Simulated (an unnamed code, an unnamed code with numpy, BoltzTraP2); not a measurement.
# AgCl (Chlorargyrite): polar coupling, polarons and model mobilities

Wanted: Fröhlich constants, polaron energies and a first estimate of mobilities in AgCl (Chlorargyrite).

Program: the unnamed code. Level of theory: DFT LDA, scalar-relativistic, plane waves, PAW. Results are calculated unless marked as measured.

The database entry behind the starting cell differs from later determinations by our own check (an axis about 1.4 % short against later determinations), so it need not match the best structure at ambient conditions.

## (1) Set-up

The structure is cubic, space group Fm-3m (No. 225). Conventional cell: a = 5.470 Å, b = 5.470 Å, c = 5.470 Å, α = 90.00°, β = 90.00°, γ = 90.00°. Ag has 6 Cl at 2.73 Å nearest. Nearest to Cl lie 6 Ag at 2.73 Å. Farther neighbours and most contacts between anions are not listed.

## (2) Run at the given cell

The cell keeps its given size, so that the results do not carry the functional's error in volume. Symmetry or small forces leave the ions in place.

input.yaml

```yaml
crystal:
  lattice:
    - [0.0, 2.735, 2.735]
    - [2.735, 0.0, 2.735]
    - [2.735, 2.735, 0.0]
  atoms:
    - { symbol: Ag, position: [0.0, 0.0, 0.0] }
    - { symbol: Cl, position: [0.5, 0.5, 0.5] }
kpoints:
  mp_grid: { grid: [8, 8, 8] }
hamiltonian:
  xc: lda
scf:
  occupations: { method: gaussian, width: 0.02 }
output:
  forces: true
  stress: true
  eigenvalues: true
  populations: true
  write_density: true
  write_potential: true
  elf: true
  volumetric_format: npy
```

Launch:

```bash
$ dft run input.yaml --threads 4 --pin off --max-ram 9216MiB --backend cpu --events-out ev --progress --plain --runs-dir out
```

Numbers of over 12 decimals in the logs are rounded to 6 here.

The program printed:

```text
Engine: dft, aarch64-unknown-linux-gnu
Pseudopotentials: kind: paw
Pseudopotential: Ag, paw, valence charge 19, recommended cutoff 420 eV (normal), Ag.paw
Pseudopotential: Cl, paw, valence charge 7, recommended cutoff 420 eV (normal), Cl.paw
Functional definition: SPW92
  exchange = slater_x
  correlation = pw_c
Crystal: 2 atoms, lattice volume = 40.917 Å³
Basis set: ecut = 420 eV, 821 PW (Γ)
[...]
k-point 1: bands = [... 9 lower, 5.8828, 6.1520, 6.8128, 6.8128, 9.9001, 17.6926, 18.7423, 18.7423]
  k-point 2: bands = [... 9 lower, 6.0266, 6.3079, 7.6352, 7.6352, 11.2594, 16.0573, 17.4094, 17.4094]
  k-point 28: bands = [... 9 lower, 6.3373, 6.3778, 6.3822, 7.1641, 12.5408, 16.1674, 16.1674, 16.2549]
--- Löwdin populations: 2 sites ---
  site symbol       q [e]
     0     Ag     18.4512
     1     Cl      7.4504
  spilling = 0.003783 (of n_electrons = 26.000000)
[key lines of the parts left out:]
SCF converged after 7 iterations
Free energy (F): -8502.895860 eV
Fermi energy:    8.821496 eV
P = ⅓ Tr σ = -3.7715 GPa (-37.715 kbar)
```

Wall time 0.96 s (4 threads of Arm Neoverse V1, shared host); peak memory 0.3 GiB; 2.3 s of CPU time.

Numbers from this step:

```
free energy                         : -8502.8959 eV
pressure                            : -3.772 GPa
energy per atom                     : -4251.4479 eV
volume per atom                     : 20.46 Å³
VBM k                               : 0, 0, -0.5
CBM k                               : 0, 0, 0
gap on the ground-state mesh        : 0.6125 eV
direct gap on the ground-state mesh : 3.087 eV
```

At this level the gap is 0.61 eV on the k-mesh of the self-consistent run, which can miss the band edges.

## (3) Effective masses

Central differences along 13 directions give the curvature at each extremum. Two step lengths are used, which the caption names.

input.yaml, the sections that differ from step 2:

```yaml
scf:
  occupations: { method: gaussian, width: 0.01 }
  n_extra_bands: 8
output:
  eigenvalues: true
  eigenstates:
    kpoints:
      - [0.0, 0.0, 0.0]
      - [0.0, 0.00348231, 0.00348231]
      - [0.00348231, 0.0, 0.00348231]
      - [0.00348231, 0.00348231, 0.0]
      - [0.002462365, 0.002462365, 0.00492473]
      - [-0.002462365, 0.002462365, 0.0]
      - [0.002462365, 0.00492473, 0.002462365]
      - [-0.002462365, 0.0, 0.002462365]
      [... 98 more points cut here ...]
checkpoint:
  read: start.run
  write: ck
  compress: false
  write_wavefunctions: false
  write_every: 100000
# crystal, kpoints, hamiltonian: as in step 2
```

The program printed:

```text
[...]
Crystal: 2 atoms, lattice volume = 40.917 Å³
Basis set: ecut = 420 eV, 821 PW (Γ)
Bands: 21, of which v1, the nominal top of the filled ones, is band 13 counted from 1 (12 counted from 0)
Symmetry: 48 space group operations
[...]
k-points: 29 of 512
[...]
--- Band table (eV; the first three rows and the last of 29) ---
  k-point 0: bands = [... 9 lower, 5.8616, 6.0379, 6.0379, 6.0379, 9.1271, 19.0595, 19.0595, 19.0595, ... 4 higher]
  k-point 1: bands = [... 9 lower, 5.8828, 6.1520, 6.8128, 6.8128, 9.9001, 17.6926, 18.7423, 18.7423, ... 4 higher]
  k-point 2: bands = [... 9 lower, 6.0266, 6.3079, 7.6352, 7.6352, 11.2594, 16.0573, 17.4094, 17.4094, ... 4 higher]
  k-point 28: bands = [... 9 lower, 6.3373, 6.3778, 6.3822, 7.1641, 12.5408, 16.1674, 16.1674, 16.2549, ... 4 higher]
[key lines of the parts left out:]
SCF converged after 2 iterations
Free energy (F): -8502.895860 eV
Fermi energy:    8.820986 eV
```

It took 1.5 s on 4 threads; peak memory 0.29 GiB.

Numbers from this step:

* gap: 0.6125 eV
* least direct gap at the extrema: 3.089 eV

Principal masses from central differences at 0.008 and 0.03 1/Å; none where several bands meet, where no mass tensor could be fitted or where the gap at the point is too small for a parabola. Band extrema:

```tsv
band	point	k1	k2	k3	valleys in the zone	degeneracy	E - E_VBM (eV)	direct gap there (eV)	m1 (m_e)	m2 (m_e)	m3 (m_e)	DOS mass of one valley (m_e)	conductivity mass (m_e)	non-parabolicity (1/eV)
conduction	Γ	0	0	0	1	1	0.6125	3.089	0.246	0.246	0.246	0.246	0.246	-
valence	L	0	0	-0.5	4	2	0	3.84	-	-	-	-	-	-
```

The refined gap is 0.613 eV, within a few meV of the value on the ground-state mesh.

## (4) Deformation potentials

Levels of different cells share no zero. Differences between bands need none; single edges are taken against the potential at the nuclei and a deep semicore band.

This step: DFT LDA, scalar-relativistic, plane waves, PAW (unnamed code with numpy post-processing).

This step gave:

* bulk modulus: 49 GPa
* conduction volume potential: -3.517 eV, from the deepest semicore band
* valence volume potential: -3.463 eV, from the deepest semicore band
* C11: 60.8 GPa
* C12: 43 GPa
* C44: 7.1 GPa
* effective acoustic potentials: 3.52 eV, electrons, as the scattering model takes them: the volume part, with a shear part where a uniaxial potential or b and d were obtained; below cubic symmetry the r.m.s. over the strain directions that were run, each counted once
* volume deformation potential of the gap: -0.054 eV, dE_gap/dlnV
* pressure coefficient of the gap: 1.1 meV/GPa

Central differences at +-0.005; hydro per unit volume strain; trig: xy = yz = xz; mean over a degenerate set; potential at the nuclei: smooth potential under a Gaussian of 0.2 Å, mean over atoms; neither reference gives absolute potentials. Deformation, by row:

```tsv
strain	band	point	kx (Å⁻¹)	ky (Å⁻¹)	kz (Å⁻¹)	dE/d(strain), from the electrostatic potential at the nuclei (eV)	the same from the deepest semicore band (eV)	lowest branch less the mean (eV)	highest branch less the mean (eV)
hydro	conduction	Γ	0	0	0	-3.864	-3.517	-	-
hydro	valence	L	-0.574	0.574	-0.574	-3.81	-3.463	0	0
zz	conduction	Γ	0	0	0	-3.861	-3.517	-	-
zz	valence	L	-0.574	0.574	-0.574	-3.807	-3.463	-3.261	3.261
trig	conduction	Γ	0	0	0	0	0.002	-	-
trig	valence	L	-0.574	0.574	-0.574	0.8	0.802	-2.228	2.228
trig	valence	L	-0.574	-0.574	-0.574	-2.405	-2.403	0	0
```

One per cent more volume, by uniform scaling, moves the gap of 0.61 eV by -1 meV.

## (5) Linear response at Γ

The response to fields and displacements at Γ gives ε∞, the Born charges and the optical modes.

This step: DFT LDA, scalar-relativistic, plane waves, PAW (unnamed code).

input.yaml, the sections that differ from step 3:

```yaml
scf:
  occupations: { method: fixed }
output:
  eigenvalues: true
phonons:
  method: dfpt
  dielectric: true
  rigid_motions: translations
# crystal, kpoints, hamiltonian: as in step 3
# checkpoint: removed
```

The program printed:

```text
[...]
Crystal: 2 atoms, lattice volume = 40.917 Å³
Basis set: ecut = 420 eV, 821 PW (Γ), exchange–correlation on 54×54×54 points (8 copies of the dense FFT grid, shifted against one another)
Bands: 17, of which v1, the nominal top of the filled ones, is band 13 counted from 1 (12 counted from 0)
[... 1 set-up line as in the run before ...]
k-points: 59 of 512 (irreducible under 8 space group operations, time reversal used)
[...]
optical modes at Γ + LO–TO along q̂ = [1.0000, 0.0000, 0.0000]:
      ω (cm⁻¹)  modes    IR ((D/Å)²/amu)
[...]
optical modes at Γ + LO–TO along q̂ = [0.0000, 1.0000, 0.0000]:
      ω (cm⁻¹)  modes    IR ((D/Å)²/amu)
         98.17      2             3.6042
        162.23      1             1.8021
  optical modes at Γ + LO–TO along q̂ = [0.0000, 0.0000, 1.0000]:
      ω (cm⁻¹)  modes    IR ((D/Å)²/amu)
         98.17      2             3.6042
        162.23      1             1.8021
[key lines of the parts left out:]
SCF converged after 7 iterations
Free energy (F): -8502.895861 eV
Fermi energy:    8.514576 eV
```

Elapsed: 16 s, on 4 threads; peak memory 0.48 GiB; 56 s of CPU time.

This step gave:

| Item | Value |
| --- | --- |
| Γ frequencies | 0, 0, 0, 98.17, 98.17, 98.17 cm⁻¹ (negative: imaginary), no LO-TO term |
| point group | m-3m |

ε∞:

```
5.63 0.00 0.00
0.00 5.63 0.00
0.00 0.00 5.63
```

ε₀ (ions relaxed, fixed cell):

```
15.38  0.00  0.00
 0.00 15.38  0.00
 0.00  0.00 15.38
```

Born charge (rows field, columns displacement) (e), principal values of the symmetric part by kind of site:

```tsv
atom	atoms with these values	low	middle	high	mean
Ag1	1	1.44	1.44	1.44	1.44
Cl2	1	-1.44	-1.44	-1.44	-1.44
```

In full for Ag1:

```
1.44 0.00 0.00
0.00 1.44 0.00
0.00 0.00 1.44
```

Transverse modes. Infrared lines, with heights relative to the strongest:

```tsv
position (cm⁻¹)	label	IR intensity ((D/A)^2/amu), degenerate modes summed, relative
98	T1u	100
```

No LO-TO term; unit eigenvectors of the mass-weighted matrix. The modes at Γ (shares of kinetic energy by element, %):

```tsv
mode	frequency (cm⁻¹)	symmetry	Ag %	Cl %
1	0.0	T1u	75	25
2	0.0	T1u	75	25
3	0.0	T1u	75	25
4	98.2	T1u	25	75
5	98.2	T1u	25	75
6	98.2	T1u	25	75
```

Displacements in mode 6 (98.2 cm⁻¹), the largest set to 1:
```
Ag1  0.00  0.00 -0.33
Cl2  0.00  0.00  1.00
```

The ions raise the dielectric constant from 5.63 to 15.4, as means over the axes. At Γ itself the modes leave out the LO-TO term; with it the longitudinal polar modes lie above their transverse partners.

## (6) Polaron and mobility models

The masses and dielectric data now enter closed formulas: Feynman's polaron for polar coupling, and, with the potentials and the stiffness, relaxation times for acoustic, polar and impurity scattering.

This step: DFT LDA, scalar-relativistic, plane waves, PAW (unnamed code with numpy post-processing).

This step gave:

* electron hydrogenic level: 14.2 meV, effective-mass donor or acceptor, conductivity mass and static constant
* electron bohr radius: 33.1 Å
* hole hydrogenic level: 40.5 meV, effective-mass donor or acceptor, conductivity mass and static constant
* hole bohr radius: 11.6 Å
* Wannier exciton binding: 78.3, 10.5 meV, with eps_inf and with eps_static

Parabolic valleys; elastic rates added, polar scattering with in-scattering (Rode's ladder). Electrons at 300 K, model:

```tsv
n = N_ionised (cm^-3)	mobility (cm²/Vs)	|S| (uV/K)	conductivity (S/cm)	power factor (uW/cm K²)
1.00e15	115	913	0.0185	0.0154
1.00e16	115	715	0.184	0.0943
1.00e17	113	519	1.81	0.489
1.00e18	108	330	17.4	1.89
1.00e19	117	155	187	4.48
1.00e20	158	43	2530	4.74
```

Isotropic Froehlich model, one effective LO mode; binding, v, w, mass and radius near 0 K, while the mobility takes v and w at 300 K. Polarons, by row:

```tsv
carrier	Froehlich alpha	alpha hw (meV)	Feynman binding energy (meV)	v	w	model mass v²/w² (band masses)	radius (Å)	Hellwarth mobility at 300 K (cm²/Vs)
electron	1.45	29.2	29.9	3.12	2.75	1.28	57.9	87.3
hole	3.53	70.9	75.2	3.5	2.4	2.12	14.5	8.48
```

300 K, model. The mobility, electron, mobility by carriers:

```tsv
carriers (cm^-3)	mobility, electron, mobility (cm²/Vs)
1.0e15	115
1.0e16	115
1.0e17	113
1.0e18	108
1.0e19	117
1.0e20	158
```

Models at n = N_ionised = 1e16 cm^-3; no intervalley or optical deformation scattering. Electron mobility against temperature; values in cm²/Vs:

```tsv
temperature (K)	Hellwarth polaron	acoustic	polar optical	impurity	total
100	279	50500	727	29700	658
150	158	27500	283	47200	273
200	118	17900	179	66300	175
300	87.3	9740	117	1.1e5	115
400	73.3	6330	95.1	1.6e5	93.2
500	65	4530	83.2	2.0e5	81.1
700	54.8	2730	69.5	3.2e5	67.1
```

Models at n = N_ionised = 1e16 cm^-3; no intervalley or optical deformation scattering. Hole mobility, Hellwarth polaron against temperature:

```tsv
temperature (K)	hole mobility, Hellwarth polaron (cm²/Vs)
100	23.2
150	13.6
200	10.7
300	8.48
400	7.5
500	6.9
700	6.13
```

Formulas: α = (e²/4πε₀ħ)(1/ε∞ − 1/ε₀)√(m/2ħω) with the density-of-states mass of one valley; Feynman's variational v and w at temperature (Ōsaka), with Hellwarth's mobility on the conductivity mass; acoustic rate ∝ D² kT g(E)/C; Brooks–Herring impurities; elastic rates added at each energy, and the polar term solved with its in-scattering on Rode's ladder of energies E ± ħω; hydrogenic level 13.6 eV · m/ε₀² on the conductivity mass. The relaxation-time rows were computed again from the same inputs, since a first pass had left out the in-scattering and read low.

The models took:

| Quantity | Value |
| --- | --- |
| masses from | DFT LDA, scalar-relativistic, plane waves, PAW  |
| coupling from | DFT LDA, scalar-relativistic, plane waves, PAW  |
| ε∞ | 5.631  |
| ε static | 15.38  |
| LO energy | 20.11 meV, effective (Hellwarth-Biaggio B) |
| longitudinal modulus | 59.3 GPa |
| potential reference | deepest semicore band  |
| electron DOS mass | 0.246 m_e, one valley and band |
| electron conductivity mass | 0.246 m_e |
| electron valleys or bands | 1  |
| electron deformation potential | 3.52 eV (0.5 at least) |
| hole DOS mass | 1.45 m_e, one valley and band |
| hole conductivity mass | 0.704 m_e |
| hole valleys or bands | 8  |

## (7) What came out

* electron polaron: α = 1.45, binding 29.9 meV, Hellwarth mobility (polar modes) 87.3 cm²/Vs at 300 K
* hole polaron: α = 3.53, binding 75.2 meV, Hellwarth mobility (polar modes) 8.48 cm²/Vs at 300 K
* electron mobility, model, 300 K, 1e17 cm⁻³: 113 cm²/Vs
* electron hydrogenic level: 14.2 meV, effective-mass donor or acceptor, conductivity mass and static constant
* electron bohr radius: 33.1 Å
* hole hydrogenic level: 40.5 meV, effective-mass donor or acceptor, conductivity mass and static constant
* hole bohr radius: 11.6 Å
* Wannier exciton binding: 78.3, 10.5 meV, with eps_inf and with eps_static

**Reading.** The relaxation-time mobilities include in-scattering, computed again from the inputs after a first pass without it. Both carriers couple with intermediate strength, and form large polarons of raised mass. No relaxation-time mobility is given for the hole: its polar coupling is too strong for a scattering picture. The continuum model cannot tell whether a carrier traps itself on a few atoms, as holes do in many halides and oxides. Two models stand side by side: the polaron model dresses the carrier and counts polar modes alone, while the relaxation-time model keeps the bare mass and adds acoustic and impurity scattering, so their mobilities need not agree. Hellwarth's formula also reads low where kT is well under the phonon energy, by about 3kT/2ħω. For electrons at 300 K and 1e16 cm⁻³ the polar optical scattering limits the model's mobility. These are closed-form models on parabolic, isotropic bands, good for trends. They leave out intervalley, optical deformation and piezoelectric scattering, so where polar coupling is weak the mobilities can be several times too high, for holes up to ten times. Semilocal functionals usually give gaps that are too small, and light masses that are too light along with them. Spin–orbit coupling is left out, which can shift and split bands of the heavier elements. The cell is held at the given size, where this functional leaves a pressure of -3.8 GPa; gaps, masses and elastic constants belong to that cell.

[Launcher and loader lines and one remark on files are left out of these logs.]

[Logs are printed without paths, hosts, clocks, repeated set-up lines and the standing remarks that a program may print on its own settings, such as how far it seeks lower states.]

[Hosts, paths, dates, database ids (printed as entryN), source tags and the programs' standing remarks are cut or masked in the printed files.]
